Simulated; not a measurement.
# SiC (F-43m): Cu_i (void), q = 0, part 2 of 2

Aim: the structure, spin and electronic states of Cu_i (void) in SiC (F-43m) with charge 0. The model is a cell of 54 host atoms with 1 Cu put in.

Plane-wave PAW DFT, r2SCAN; relaxation and single points of a defect supercell.

So far: The starting structure; Relaxing the atoms, r2SCAN.

## (3) Levels and charges at this geometry

Level of this step: plane-wave PAW DFT, r2SCAN; single point of a neutral defect supercell on the structure relaxed with r2SCAN; PAW set soft_1.

This run also reports how far each state near the gap is spread, and the spin density at the nuclei.

q0_M1.point/input.yaml reads:

```yaml
crystal:
  checkpoint: "../q0_M1.relax.run"
  host: checkpoint
basis:
  ecutwfc: 500
  xc_grid: 2
hamiltonian:
  xc: r2scan
  pseudopotentials: { kind: paw, paw: { folder: soft_1 } }
kpoints:
  mp_grid: { grid: [2, 2, 2], shift: [0.5, 0.5, 0.5] }
magnetization:
  spin_polarized: true
  initial_magnetization: 1
  spin_locking: { lock_magnetization: hard }
scf:
  occupations: { method: fixed }
  max_iter: 60
output:
  forces: true
  eigenvalues: true
  charged_corrections:
    epsilon: 7.06
    static_epsilon: 10.43
    defect_position: [0.25, 0.25, 0.916667]
  eigenstates: { localisation: true }
  populations: true
  efg: {}
  band_densities: [{ bands: [v1, v1] }, { bands: [c1, c1] }]
  write_density: true
  write_potential: true
  volumetric_format: npy
checkpoint:
  read: "../q0_M1.relax.run"
  write: "../q0_M1.point.run"
  compress: false
  write_wavefunctions: false
  write_every: 100000
```

Command:

```sh
$ dft run input.yaml --threads 4 --pin off --max-ram 7536MiB --backend cpu --events-out ev --progress --plain --runs-dir out
```

Numbers of over 12 decimals in the logs are rounded to 6 here.

The log of the run:

```text
[...]
crystal.checkpoint: the structure is that of <dir>, a `relax` run, at its step 6: its result, under r2scan at a charge of 0 e; 55 atoms read, 0 with a starting moment; crystal.structure_sha256 for this input is
[...]
Crystal: 55 atoms, lattice volume = 558.142 Å³
Basis set: ecut = 500 eV, 14163 PW (Γ), exchange–correlation on 144×144×144 points (8 copies of the dense FFT grid, shifted against one another)
Bands: 173, of which v1, the nominal top of the filled ones, is band 118 counted from 1 (117 counted from 0)
Symmetry: 1 space group operations
[...]
k-points: 4 of 8 (time reversal used)
[...]
Stability of the state it starts from, as read at its close in the collinear treatment: not read, because the mixer in use, unlike msr1, does not test its closes by its own steps (another_mixer); its run was given moments
Starting moments: Σ|m| = 1 μB on 55 of 55 sites; this step starts from the density that it was given
[...]
SCF iter   1: F=—  HF=-30689.722106 eV  |F-HF|=—  |Δ(HF+E_count)|=         —  Δρ=4.38e-7 (↑4.35e-7 ↓4.38e-7)  dr2=3.85e-9  dr2_τ=1.22e-11  dr2_m=4.43e-12  M=1.000 μB ∫|m|=1.031 μB  β_m=1.20  ethr=5.18e-12  ⟨swp⟩=3.4  Hψ=3241  notcnv=0
[...]
SCF iter   2: F=-30689.722106 eV  HF=-30689.722106 eV  |F-HF|=6.22e-10  |Δ(HF+E_count)|=  4.66e-10  Δρ=3.31e-7 (↑3.31e-7 ↓3.29e-7)  dr2=2.14e-9  dr2_τ=6.75e-12  dr2_m=5.12e-13  M=1.000 μB ∫|m|=1.031 μB  ethr=1.64e-12  ⟨swp⟩=6.0  Hψ=5807  notcnv=0
SCF 1 converged in 2 iterations: F = -30689.722106 eV  dr2 = 2.14e-9
[...]
this state was not tested for a lower state beside it, because the mixer in use, unlike msr1, does not test its closes by its own steps (another_mixer; see scf.mixing.algorithm and scf.lower_state_search)
SCF converged after 2 iterations
Magnetization: 1.0000 μB (118.0000 up, 117.0000 down)
Absolute magnetization: 1.0366 μB (∫|ρ↑−ρ↓|, with the PAW one-centre terms)
[...]
Per-site moments (μB) at R_I (Å): [(0.00417299, 0.775210), (0.00314688, 0.774459), (0.00431916, 0.774459), [... 52 left out ...]
Free energy (F): -30689.722106 eV
[...]
Internal energy: -30689.722106 eV  (E = F + TS)
E sigma→0 (E₀):  -30689.722106 eV
Fermi energy:    12.154288 (↑ 12.386768, ↓ 10.048338) eV
[...]
--- Forces (eV/Å), atoms counted from 1 ---
  atom   1  Si     0.00413502     0.00022360     0.00631306
  atom   2  C      0.00224793    -0.00226710     0.00066802
  [... 4 atoms left out ...]
  atom   7  Si    -0.00699369    -0.00330582     0.00071843
  [... 4 atoms left out ...]
  atom  12  C     -0.00377957    -0.00082681     0.00225547
  [... 6 atoms left out ...]
  atom  19  Si     0.00385881    -0.00172545     0.00018821
  atom  20  C     -0.00108125     0.00037595     0.00207528
  [... 3 atoms left out ...]
  atom  24  C      0.00297813     0.00181191    -0.00263908
  atom  25  Si    -0.00972091    -0.00140479     0.00972398
  [... 3 atoms left out ...]
  atom  29  Si     0.00501483     0.00375000     0.00513747
  atom  30  C      0.00082467     0.00051524     0.00203303
  [... 24 atoms left out ...]
  atom  55  Cu    -0.00909377    -0.00011112    -0.01202762
  max |Σ_I F_I| component: 1.55e-3 eV/Å
--- PAW observables at the nuclei: V_zz in 10²¹ V/m², potentials from the cell's mean, atoms counted from 1 ---
  [... 2 lines on atoms farther from the defect left out ...]
  atom   2  C  V_zz =    -0.790880   η = 0.0874   by run symmetry: allowed
            electrostatic potential = -418.565453 V   contact ρ = 865.744485 e/Å³   contact ρ_s (e/Å³): all electrons +0.178914, valence +0.167310
  [... 8 lines on atoms farther from the defect left out ...]
  atom   7  Si V_zz =    -5.705902   η = 0.0364   by run symmetry: allowed
[...]
atom  12  C  V_zz =    -0.796298   η = 0.0873   by run symmetry: allowed
[...]
atom  19  Si V_zz =    -5.689167   η = 0.0294   by run symmetry: allowed
[...]
atom  20  C  V_zz =    -0.823051   η = 0.1453   by run symmetry: allowed
[...]
atom  24  C  V_zz =    -0.792249   η = 0.0901   by run symmetry: allowed
[...]
atom  25  Si V_zz =    -5.605897   η = 0.0069   by run symmetry: allowed
[...]
atom  29  Si V_zz =    -5.743052   η = 0.0325   by run symmetry: allowed
[...]
atom  30  C  V_zz =    -0.831795   η = 0.1333   by run symmetry: allowed
[...]
atom  55  Cu V_zz =    +0.166049   η = 0.3242   by run symmetry: allowed
[...]
--- Band table (eV; the first three rows and the last of 8) ---
[...]
[... further k-points left out ...]
--- Löwdin populations: 55 sites ---
  site symbol       q [e]    m [muB]
     0     Si      2.9590     0.0232
     1      C      4.9682     0.0099
  [... 4 atoms left out ...]
     6     Si      3.0899     0.0302
  [... 4 atoms left out ...]
    11      C      4.9684     0.0094
  [... 6 atoms left out ...]
    18     Si      3.0897     0.0299
    19      C      4.9674     0.0082
  [... 3 atoms left out ...]
    23      C      4.9679     0.0088
    24     Si      3.0881     0.0277
  [... 3 atoms left out ...]
    28     Si      3.0900     0.0298
    29      C      4.9682     0.0092
  [... 24 atoms left out ...]
    54     Cu     17.9920     0.0132
  spilling = 0.010354 (of n_electrons = 235.000000)
--- Band densities, each state counted as filled ---
  window                                       electrons  max residual (eV)  cut levels
  bands: [v1, v1]                    1.000000 + 1.000000             1.0e-5           0
  bands: [c1, c1]                    1.000000 + 1.000000             1.5e-5           0
```

It took 61 s on 4 threads of Arm Neoverse V1, shared host; peak memory 2.9 GiB.

From eigenstates.tsv, first k-point; energies on the run's zero. The participation number counts the atoms that a state is spread over, of 55; bands count from 0.

```tsv
spin	band	energy (eV)	occupation	participation	largest share on	share
down	111	9.079	1.00	40.4	C52	0.05
down	112	9.080	1.00	40.4	C52	0.05
down	113	9.610	1.00	40.0	C4	0.04
down	114	9.613	1.00	40.1	C42	0.04
down	115	9.983	1.00	9.5	Cu55	0.28
down	116	9.988	1.00	9.5	Cu55	0.28
down	117	12.525	0.00	49.7	Si7	0.03
down	118	12.538	0.00	49.8	Si29	0.03
down	119	12.606	0.00	49.4	Cu55	0.04
down	120	13.296	0.00	47.5	Si29	0.04
down	121	13.312	0.00	48.7	Si7	0.04
up	112	9.072	1.00	40.5	C52	0.05
up	113	9.601	1.00	40.1	C4	0.04
up	114	9.603	1.00	40.1	C42	0.04
up	115	9.969	1.00	9.6	Cu55	0.27
up	116	9.973	1.00	9.7	Cu55	0.27
up	117	12.387	1.00	49.6	Si7	0.03
up	118	12.441	0.00	49.8	Si25	0.03
up	119	12.514	0.00	49.4	Cu55	0.04
up	120	13.175	0.00	46.5	Si29	0.04
up	121	13.230	0.00	48.6	Si19	0.04
up	122	13.275	0.00	51.2	Cu55	0.03
```

Löwdin populations of the atoms near the centre, and their excess over far atoms of the same element, which can also hold differences between inequivalent host sites (the log counts sites from 0):

```tsv
atom	distance from the centre (Å)	electrons	excess
Cu55	0.01	17.992	-
Si19	2.06	3.090	0.148
Si25	2.07	3.088	0.147
Si7	2.07	3.090	0.148
Si29	2.07	3.090	0.148
C20	2.21	4.967	-0.011
C24	2.21	4.968	-0.011
C2	2.21	4.968	-0.010
```

The atoms' spheres hold 0.17 of the 1 μB, none over 0.01 μB.

Contact couplings A = (2/3) μ0 ge μB gN μN ρs / (2S h), for each element's most abundant magnetic isotope:

```tsv
atom	isotope	distance from the centre (Å)	contact spin density (e/Å³)	A (MHz)
Cu55	63Cu	0.01	1.73	303.8
C38	13C	4.87	0.181	30.2
C10	13C	4.87	0.181	30.1
C36	13C	4.87	0.180	29.9
C2	13C	2.21	0.179	29.8
C12	13C	2.21	0.174	28.9
C30	13C	2.21	0.169	28.2
C24	13C	2.21	0.167	27.8
C20	13C	2.21	0.160	26.6
C28	13C	3.85	0.156	26.0
```

Spin density in the ac plane at fractional y = 0.250, through the centre, with atoms of Cu within 0.45 Å of it.

Ten even steps from '0' (-0.03 × 1e-2 e/Å³) to '9' (1.23 × 1e-2 e/Å³), each cell a mean:
```
31232111221245444311234455
31122293121134554321134455
31012035111013444321013454
31001111121001244310001344
31000122321000123310000134
21000011211000012210000012
00001111000011111000111111
10122334300122222101233333
31133456531233333211344444
31123456642234433211234444
21002345542113333210023333
21000234431001233210001233
20000023320000123310000122
10000011210000012210000011
00001111100111122100111221
10122233311333333201344444
41123345421344444311466666
42113455531234444321367876
42002356531013443310136886
41000246641001233210013687
41000124541000123210001467
20000012331000011110000134
00011111100111121000011221
10122112200233333200223343
```
Columns run along a (9.2 Å), rows up along c (9.2 Å). Atoms in or near the plane, at fractional coordinates: Cu at (0.25, 0.92).

Valence density in the ac plane at fractional y = 0.250, through the centre, with atoms of Cu within 0.45 Å of it. It is the smooth field of the valence electrons, not physical close to the nuclei.

Ten steps, logarithmic in the rise over the least value, from '0' (0 e/Å³) to '9' (54 e/Å³), each cell a mean:
```
01113664111000000011000000
00012798410000000000000000
00001488510000000000000000
00000134310000000000000000
00000011110000000000000000
00000000110000000000000000
11000000111000000111000001
11100000111000000111000000
01000000001000000001000000
00000000000000000000000000
00000000000000000000000000
00000000000000000000000000
00000000000000000000000000
00000000000000000000000000
11000000111000000111000001
11100000011000000111000000
01000000001000000001000000
00000000000000000000000000
00000000000000000000000000
00000000000000000000000000
00000000000000000000000000
00000000010000000000000000
11000000111000000111000001
11111221111000000111000000
```
Columns run along a (9.2 Å), rows up along c (9.2 Å). Atoms in or near the plane, at fractional coordinates: Cu at (0.25, 0.92).

Electrostatic potential energy in the ac plane at fractional y = 0.250, through the centre, with atoms of Cu within 0.45 Å of it. With pseudopotentials it is smooth inside the atoms' cores, unlike the true potential.

Ten even steps from '0' (-22 eV) to '9' (13 eV), each cell a mean:
```
65661000565678998633689997
88872000168889999877789999
99996000048999999999999999
99999620048999999999999999
89999975578999987789999987
46899987668999985458999974
01689997435899984114899973
10379997411589986201689985
53478998732479998633689997
87789999876678999887789999
99999999998889999999999999
99999999999999999999999999
89999988789999987789999987
46899986447999985357999974
01689985103799984004899973
10379997300589986201689985
53478998743579998633689998
87789999987789999887789999
99999999999999999999999999
99999999899999999999999989
89999998778999987889999877
47999987446899985458999863
14788887412689984004899862
12674236621479986101689974
```
Columns run along a (9.2 Å; values clipped at the 3rd and 97th percentile), rows up along c (9.2 Å). Atoms in or near the plane, at fractional coordinates: Cu at (0.25, 0.92).

From the caveats of place-levels on the r2SCAN run of this state at a 2×2×2 shifted mesh, each cut to its opening words:

- charge 0 (1 μB): a band-filling correction moves a carrier to the host's band edge, which changes its energy by -0.244 eV
- charge 0 (1 μB): its alignment with the host at atomic sites is doubtful: the mean over the far sites moves by -0.1499 eV from their farther parts to their nearer, more than [...]
- charge 0 (1 μB): flagged: stability check not made

## (4) Summary of results

```json
{
  "charge": "0",
  "total moment": "1.00 μB, locked in the input",
  "energy gained in the first finished relaxation of this state as set up": "5.62 eV, from the start as set up",
  "largest displacement from the places given at the start": "0.18 Å",
  "neighbours of Cu55": "Si 2.07, Si 2.07, Si 2.07, Si 2.07, C 2.21, C 2.21, C 2.21, C 2.21, C 2.21, C 2.21 Å",
  "states at the filling edge": "highest filled above lowest empty"
}
```

What this shows: At charge 0 the cell relaxes by 5.62 eV from its start (a figure that depends in part on that start) in its first finished relaxation; after the last one (r2SCAN) atoms stand up to 0.18 Å from the places given at the start. place-levels (r2SCAN) holds charge 0 at 1 μB, and puts (+1/0) at 1.76 eV (with band filling) above the valence top, with a gap of 1.71 eV. The energy fell by 5.619 eV from the randomly displaced start; against the sites as typed, Si29 ends farthest off, by 0.18 Å, once the mean shift is taken out. Under r2SCAN at a 2×2×2 shifted mesh, the highest filled level lies above the lowest empty one, over k-points or spin channels, which fixed occupations don't describe. Under r2SCAN at a 2×2×2 shifted mesh, the place-levels run that reads this state adds a band-filling term of -0.24 eV, which it does where it finds carriers beyond a band edge of the host. Under r2SCAN the spin or a carrier reads as spread out; as far as it is, those hyperfine couplings shrink as the cell grows and aren't those of a centre alone. Keep in mind: r2SCAN makes the gap too small and tends to spread out bound carriers.

[Logs are printed without paths, hosts, clocks, repeated set-up lines and the standing remarks that a program may print on its own settings, such as how far it seeks lower states.]

[Hosts, paths, dates, database ids (printed as entryN), source tags and the programs' standing remarks are cut or masked in the printed files.]

[A defect's name tells the site on which it was built; relaxed atoms can leave that site.]

[For some hosts the program warned that the k-mesh of the response run may be too coarse for force constants and the static dielectric constant; such warnings are not shown here.]
